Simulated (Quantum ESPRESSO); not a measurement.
**Bands by layer and vacuum level of monolayer SnO, strain -1 %**

Aim: the bands that angle-resolved photoemission would see on monolayer SnO, strain -1 %, and the vacuum level. Spin–orbit coupling is left out of the bands unless a step names it.

Main program and level: Quantum ESPRESSO 7.5; DFT, PBEsol, plane waves, ultrasoft GBRV pseudopotentials, scalar-relativistic.

## (1) Set-up

The cell holds 4 atoms: 2 Sn and 2 O. Cell: a = 3.761 Å, b = 3.761 Å, c = 17.736 Å, α = 90.0°, β = 90.0°, γ = 82.3°. It derives from SnO. How the cell was made: sheets cut from a layered crystal; 1 sheet; biaxial strain (%): -1. Regions: L1, 1 atom (1 Sn); L2, 2 atoms (2 O); L3, 1 atom (1 Sn). Vacuum lies along c.

## (2) Relaxation

Levels and vacuum steps follow bond lengths, so the atoms are relaxed first. A dispersion term is on.

relax.in reads:

```
&control
  calculation = 'relax'
  prefix = 'pes'
  outdir = './tmp'
  pseudo_dir = './pp'
  tprnfor = .true.
  nstep = 45
  forc_conv_thr = 0.00117
/
&system
  ibrav = 0
  nat = 4
  ntyp = 2
  ecutwfc = 40.0
  ecutrho = 200.0
  occupations = 'smearing'
  nbnd = 28
  smearing = 'fd'
  degauss = 0.00147
  vdw_corr = 'dft-d3'
  dftd3_version = 4
/
&electrons
  conv_thr = 2.4e-08
  mixing_beta = 0.3
  electron_maxstep = 120
  mixing_mode = 'local-TF'
/
&ions
/
ATOMIC_SPECIES
Sn 118.7100 sn_pbesol_v1.4.uspp.F.UPF
O 15.9990 o_pbesol_v1.2.uspp.F.UPF
CELL_PARAMETERS angstrom
 3.760645019 -0.000000000 0.000000000
 0.502892709 3.726868643 0.000000000
 0.000000000 0.000000000 17.735520000
ATOMIC_POSITIONS crystal
Sn 0.000000000 0.000000000 0.577119814
O 0.930000000 0.570000000 0.501880971
O 0.570000000 0.930000000 0.501880971
Sn 0.559000000 0.559000000 0.422880186
K_POINTS automatic
6 6 1 0 0 0
```

The run is started by

```sh
OMP_NUM_THREADS=1 mpirun -n 4 pw.x -nk 4 -in relax.in > relax.out
```

What it wrote:

```text
Program PWSCF v.7.5 starts

     This program is part of the open-source Quantum ESPRESSO suite
     for quantum simulation of materials; please cite
         "P. Giannozzi et al., J. Phys.:Condens. Matter 21 395502 (2009);
         "P. Giannozzi et al., J. Phys.:Condens. Matter 29 465901 (2017);
         "P. Giannozzi et al., J. Chem. Phys. 152 154105 (2020);
          URL
     in publications or presentations arising from this work. More details at

     Parallel version (MPI & OpenMP), running on       4 processor cores
     Number of MPI processes:                 4
     Threads/MPI process:                     1

     MPI processes distributed on     1 nodes
     162636 MiB available memory on the printing compute node when the environment starts

     Current dimensions of program PWSCF are:
     Max number of different atomic species (ntypx) = 10
     Max number of k-points (npk) =  40000
     Max angular momentum in pseudopotentials (lmaxx) =  4

     K-points division:     npool     =       4
     Subspace diagonalization in iterative solution of the eigenvalue problem:
     a serial algorithm will be used

     G-vector sticks info
     --------------------
     sticks:   dense  smooth     PW     G-vecs:    dense   smooth      PW
     Sum         785     643    189                79979    57349    9381

     Using Slab Decomposition

     bravais-lattice index     =            0
     lattice parameter (alat)  =       7.1066  a.u.
     unit-cell volume          =    1677.4398 (a.u.)^3
     number of atoms/cell      =            4
     number of atomic types    =            2
     number of electrons       =        40.00
     number of Kohn-Sham states=           28
     kinetic-energy cutoff     =      40.0000  Ry
     charge density cutoff     =     200.0000  Ry
     scf convergence threshold =      2.4E-08
     mixing beta               =       0.3000
     number of iterations used =            8  local-TF  mixing
     energy convergence thresh.=      1.0E-04
     force convergence thresh. =      1.2E-03
     Exchange-correlation= SLA  PW   PSX  PSC
                           (   1   4  10   8   0   0   0)
     nstep                     =           45

     celldm(1)=   7.106589  celldm(2)=   0.000000  celldm(3)=   0.000000
     celldm(4)=   0.000000  celldm(5)=   0.000000  celldm(6)=   0.000000

     crystal axes: (cart. coord. in units of alat)
               a(1) = (   1.000000  -0.000000   0.000000 )
               a(2) = (   0.133725   0.991018   0.000000 )
               a(3) = (   0.000000   0.000000   4.716085 )

     reciprocal axes: (cart. coord. in units 2 pi/alat)
               b(1) = (  1.000000 -0.134937  0.000000 )
               b(2) = (  0.000000  1.009063 -0.000000 )
               b(3) = ( -0.000000  0.000000  0.212040 )

     PseudoPot. # 1 for Sn read from file:
     ./pp/sn_pbesol_v1.4.uspp.F.UPF
     Pseudo is Ultrasoft + core correction, Zval = 14.0
     Generated by new atomic code, or converted to UPF format
     Using radial grid of  891 points,  6 beta functions with:
                l(1) =   0
                l(2) =   0
                l(3) =   1
                l(4) =   1
                l(5) =   2
                l(6) =   2
     Q(r) pseudized with  8 coefficients,  rinner =    1.350   1.350   1.350
                                                       1.350   1.350

     PseudoPot. # 2 for O  read from file:
     ./pp/o_pbesol_v1.2.uspp.F.UPF
     Pseudo is Ultrasoft + core correction, Zval =  6.0
     Generated by new atomic code, or converted to UPF format
     Using radial grid of  737 points,  5 beta functions with:
                l(1) =   0
                l(2) =   0
                l(3) =   1
                l(4) =   1
                l(5) =   2
     Q(r) pseudized with  8 coefficients,  rinner =    0.900   0.900   0.900
                                                       0.900   0.900

     atomic species   valence    mass     pseudopotential
     Sn               14.00   118.71000     Sn( 1.00)
     O                 6.00    15.99900     O ( 1.00)

     No symmetry found

   Cartesian axes

     site n.     atom                  positions (alat units)
         1        Sn     tau(   1) = (   0.0000000   0.0000000   2.7217459  )
         2        O      tau(   2) = (   1.0062233   0.5648805   2.3669131  )
         3        O      tau(   3) = (   0.6943644   0.9216472   2.3669131  )
         4        Sn     tau(   4) = (   0.6337523   0.5539793   1.9943387  )

     --------------------------------------------
     DFT-D3 Dispersion Correction (3-body terms):
     --------------------------------------------
       Reference C6 values for interpolation:

         atom   Coordination number   C6
         O          0.000            31.01
         O          0.993            25.63
         O          1.989            20.74
         Sn         0.000          1255.14
         Sn         0.951          1084.09
         Sn         1.950          1010.83
         Sn         2.926           818.29
         Sn         3.912           672.20

       Values used:

         atom   Coordination number  R0_AB[au]  C6      C8
         Sn         4.170            3.957    672.57  84414.69
         O          2.964            2.345     20.74    418.58
         O          2.964            2.345     20.74    418.58
         Sn         3.641            3.957    692.53  86919.64

         Molecular C6 ( Ry / a.u.^6 ) =      3696.65

     number of k points=    20  Fermi-Dirac smearing, width (Ry)=  0.0015
                       cart. coord. in units 2pi/alat
        k(    1) = (   0.0000000   0.0000000   0.0000000), wk =   0.0555556
        k(    2) = (   0.0000000   0.1681772   0.0000000), wk =   0.1111111
        k(    3) = (   0.0000000   0.3363543   0.0000000), wk =   0.1111111
        k(    4) = (   0.0000000  -0.5045315   0.0000000), wk =   0.0555556
        k(    5) = (   0.1666667  -0.0224895   0.0000000), wk =   0.1111111
        k(    6) = (   0.1666667   0.1456876   0.0000000), wk =   0.1111111
        k(    7) = (   0.1666667   0.3138648   0.0000000), wk =   0.1111111
        k(    8) = (   0.1666667  -0.5270210   0.0000000), wk =   0.1111111
        k(    9) = (   0.1666667  -0.3588438   0.0000000), wk =   0.1111111
        k(   10) = (   0.1666667  -0.1906667   0.0000000), wk =   0.1111111
        k(   11) = (   0.3333333  -0.0449790   0.0000000), wk =   0.1111111
        k(   12) = (   0.3333333   0.1231981   0.0000000), wk =   0.1111111
        k(   13) = (   0.3333333   0.2913753   0.0000000), wk =   0.1111111
[...]
O                0.5141042942        1.0136945513        0.5007311607
Sn               0.5232727242        0.5232721910        0.4349850514

     XML data file
     NEW-OLD atomic charge density approx. for the potential

[...]
per-process dynamical memory:    99.8 Mb

     Self-consistent Calculation

[...]
End of self-consistent calculation

[...]
k = 0.1667 0.3139 0.0000 (  7169 PWs)   bands (ev):

[...]
k = 0.1667-0.1907 0.0000 (  7149 PWs)   bands (ev):

[...]
k = 0.3333-0.0450 0.0000 (  7159 PWs)   bands (ev):

[...]
k = 0.3333 0.1232 0.0000 (  7169 PWs)   bands (ev):

[...]
k = 0.3333 0.2914 0.0000 (  7185 PWs)   bands (ev):

[...]
k = 0.3333-0.5495 0.0000 (  7187 PWs)   bands (ev):

[...]
k = 0.3333-0.3813 0.0000 (  7172 PWs)   bands (ev):

[...]
k = 0.3333-0.2132 0.0000 (  7164 PWs)   bands (ev):

[...]
k =-0.5000 0.0675 0.0000 (  7160 PWs)   bands (ev):

[...]
k =-0.5000 0.2356 0.0000 (  7157 PWs)   bands (ev):

[...]
k =-0.5000 0.4038 0.0000 (  7187 PWs)   bands (ev):

[...]
k =-0.5000-0.4371 0.0000 (  7200 PWs)   bands (ev):

[...]
4.8707   5.1801   6.0242   6.3073

     the Fermi energy is    -0.4061 ev

!    total energy              =    -382.35246384 Ry
[...]
smearing contrib. (-TS)   =       0.00000000 Ry
     internal energy E=F+TS    =    -382.35246384 Ry

     The total energy is F=E-TS. E is the sum of the following terms:
     one-electron contribution =   -1531.10666129 Ry
     hartree contribution      =     779.49406267 Ry
     xc contribution           =     -99.59216081 Ry
     ewald contribution        =     468.88525874 Ry
     DFT-D3 Dispersion         =      -0.03296315 Ry

     convergence has been achieved in   9 iterations

[...]
Forces acting on atoms (cartesian axes, Ry/au):

     atom    1 type  1   force =     0.00522539    0.00456739    0.00546212
     atom    2 type  2   force =     0.00573655   -0.00398711    0.00441891
     atom    3 type  2   force =    -0.00318395    0.00621810    0.00441863
     atom    4 type  1   force =    -0.00777799   -0.00679838   -0.01429966

     Total force =     0.022932     Total SCF correction =     0.000131
     Energy error            =      9.7E-04 Ry
     Gradient error          =      1.4E-02 Ry/Bohr

     number of scf cycles    =   8
     number of bfgs steps    =   7

     energy             old  =    -382.3514904147 Ry
     energy             new  =    -382.3524638356 Ry

     CASE: energy            _new < energy            _old

     new trust radius        =       0.0512731339 bohr
     new conv_thr            =       0.0000000023 Ry

ATOMIC_POSITIONS (crystal)
Sn               0.0092253401        0.0092257084        0.5675108542
O                1.0148910034        0.5161286963        0.5008878948
O                0.5161285643        1.0148909356        0.5008878781
Sn               0.5187550922        0.5187546597        0.4344753149

     XML data file
     NEW-OLD atomic charge density approx. for the potential

[...]
per-process dynamical memory:    99.8 Mb

     Self-consistent Calculation

[...]
total energy              =    -382.35308481 Ry
     estimated scf accuracy    <       0.00007626 Ry

     iteration #  3     ecut=    40.00 Ry     beta= 0.30
     Davidson diagonalization with overlap
     ethr =  1.91E-07,  avg # of iterations =  2.0

     negative rho (up, down):  2.990E-04 0.000E+00

     total cpu time spent up to now is      218.7 secs

     total energy              =    -382.35309036 Ry
     estimated scf accuracy    <       0.00000974 Ry

     iteration #  4     ecut=    40.00 Ry     beta= 0.30
     Davidson diagonalization with overlap
     ethr =  2.43E-08,  avg # of iterations =  2.0

     negative rho (up, down):  2.973E-04 0.000E+00

     total cpu time spent up to now is      220.4 secs

     total energy              =    -382.35309143 Ry
     estimated scf accuracy    <       0.00000257 Ry

     iteration #  5     ecut=    40.00 Ry     beta= 0.30
     Davidson diagonalization with overlap
     ethr =  6.43E-09,  avg # of iterations =  2.2

     negative rho (up, down):  2.821E-04 0.000E+00

     total cpu time spent up to now is      222.1 secs

     total energy              =    -382.35309155 Ry
     estimated scf accuracy    <       0.00000144 Ry

     iteration #  6     ecut=    40.00 Ry     beta= 0.30
     Davidson diagonalization with overlap
     ethr =  3.59E-09,  avg # of iterations =  2.0

     negative rho (up, down):  2.748E-04 0.000E+00

     total cpu time spent up to now is      223.8 secs

     total energy              =    -382.35309174 Ry
     estimated scf accuracy    <       0.00000030 Ry

     iteration #  7     ecut=    40.00 Ry     beta= 0.30
     Davidson diagonalization with overlap
     ethr =  7.41E-10,  avg # of iterations =  2.4

     negative rho (up, down):  2.436E-04 0.000E+00

     total cpu time spent up to now is      225.6 secs

     total energy              =    -382.35309179 Ry
     estimated scf accuracy    <       0.00000016 Ry

     iteration #  8     ecut=    40.00 Ry     beta= 0.30
     Davidson diagonalization with overlap
     ethr =  3.92E-10,  avg # of iterations =  2.0

     negative rho (up, down):  2.331E-04 0.000E+00

     total cpu time spent up to now is      227.3 secs

     total energy              =    -382.35309188 Ry
     estimated scf accuracy    <       0.00000002 Ry

     iteration #  9     ecut=    40.00 Ry     beta= 0.30
     Davidson diagonalization with overlap
     ethr =  5.24E-11,  avg # of iterations =  4.0

     negative rho (up, down):  2.258E-04 0.000E+00

     total cpu time spent up to now is      229.3 secs

     total energy              =    -382.35309191 Ry
     estimated scf accuracy    <          9.0E-09 Ry

     iteration # 10     ecut=    40.00 Ry     beta= 0.30
     Davidson diagonalization with overlap
     ethr =  2.26E-11,  avg # of iterations =  2.0

     negative rho (up, down):  2.181E-04 0.000E+00

     total cpu time spent up to now is      230.7 secs

     End of self-consistent calculation

          k = 0.0000 0.0000 0.0000 (  7165 PWs)   bands (ev):

[...]
3.9527   4.6357   4.9785   5.8915

          k = 0.0000 0.1682 0.0000 (  7154 PWs)   bands (ev):

[...]
4.2735   4.6093   4.6760   5.3600

          k = 0.0000 0.3364 0.0000 (  7159 PWs)   bands (ev):

[...]
4.9279   5.1524   5.2143   6.1492

          k = 0.0000-0.5045 0.0000 (  7160 PWs)   bands (ev):

[...]
5.6812   5.7420   6.2419   6.2615

          k = 0.1667-0.0225 0.0000 (  7154 PWs)   bands (ev):

[...]
-21.5420 -21.5271 -20.1597 -17.6356  -8.6365  -6.4146  -6.1943  -5.7339
    -4.0033  -3.8653  -2.5030  -1.5660   2.1653   2.3307   3.0750   4.0044
     4.2735   4.6093   4.6760   5.3600

          k = 0.1667 0.1457 0.0000 (  7155 PWs)   bands (ev):

   -22.0540 -21.7939 -21.6805 -21.6551 -21.6313 -21.6055 -21.5655 -21.5434
   -21.5400 -21.5237 -19.9778 -17.6776  -8.5994  -6.7948  -6.6537  -5.5897
    -4.1238  -3.6752  -2.0567  -1.6161   2.6433   2.7125   3.2925   4.0564
     4.2580   4.4861   4.5175   5.4351

          k = 0.1667 0.3139 0.0000 (  7169 PWs)   bands (ev):

   -22.0274 -21.9355 -21.6680 -21.6390 -21.6274 -21.6176 -21.5535 -21.5436
   -21.5303 -21.5157 -19.4692 -18.0079  -8.4228  -7.7380  -6.5705  -4.9991
    -4.7556  -3.1692  -2.2483  -1.7234   2.2213   2.5344   3.8474   3.9449
     4.5920   5.1158   5.2733   5.5196

          k = 0.1667-0.5270 0.0000 (  7157 PWs)   bands (ev):
```

Run time: 5.4 min. Hardware: 4 MPI ranks of Arm Neoverse V2, shared host.

Step by step:

```
step  energy less that of the first step (eV)  largest force (eV/Å)
   1                                   0.0000                9.4686
   2                                  -2.5342                3.2960
   3                                  -3.3587                2.1024
   4                                  -3.5268                1.0976
   5                                  -3.5699                0.6737
   6                                  -3.6068                0.6338
   7                                  -3.6288                0.6494
   8                                  -3.6420                0.4536
   9                                  -3.6506                0.1959
  10                                  -3.6538                0.1303
  11                                  -3.6545                0.0912
  12                                  -3.6550                0.0642
  13                                  -3.6554                0.0503
  14                                  -3.6557                0.0270
```

The atoms that moved most (Å):

```
atom      dx      dy      dz  length
  O2   0.292  -0.207  -0.017   0.358
  O3  -0.166   0.317  -0.017   0.358
 Sn4  -0.189  -0.165   0.199   0.320
 Sn1   0.063   0.055  -0.165   0.185
```

Final coordinates:

```cif
data_structure
_symmetry_space_group_name_H-M 'P 1'
_symmetry_Int_Tables_number 1
_cell_length_a 3.7606
_cell_length_b 3.7606
_cell_length_c 17.7355
_cell_angle_alpha 90.000
_cell_angle_beta 90.000
_cell_angle_gamma 82.315
_cell_volume 248.57
loop_
_atom_site_label
_atom_site_type_symbol
_atom_site_fract_x
_atom_site_fract_y
_atom_site_fract_z
_atom_site_occupancy
Sn1 Sn 0.01469 0.01469 0.56783 1
O2 O 0.01500 0.51454 0.50092 1
O3 O 0.51454 0.01500 0.50092 1
Sn4 Sn 0.51477 0.51477 0.43409 1
```

This step gave:

| Property | Result |
| --- | --- |
| free energy | -5202.1839 eV |
| Fermi energy | -0.3853 eV |
| gap on the k-mesh | 2.562 eV |

The relaxation ends 914 meV an atom lower, with a largest force of 0.027 eV/Å.

(Continued in part 2 of 5.)

[Logs are printed without paths, hosts, clocks, repeated set-up lines and the standing remarks that a program may print on its own settings, such as how far it seeks lower states.]

[Hosts, paths, dates, database ids (printed as entryN), source tags and the programs' standing remarks are cut or masked in the printed files.]

[Maps of the electrostatic potential energy from the unnamed code leave out the sawtooth potential of an applied field or a dipole correction, so their vacuum need not be flat; work functions include it.]
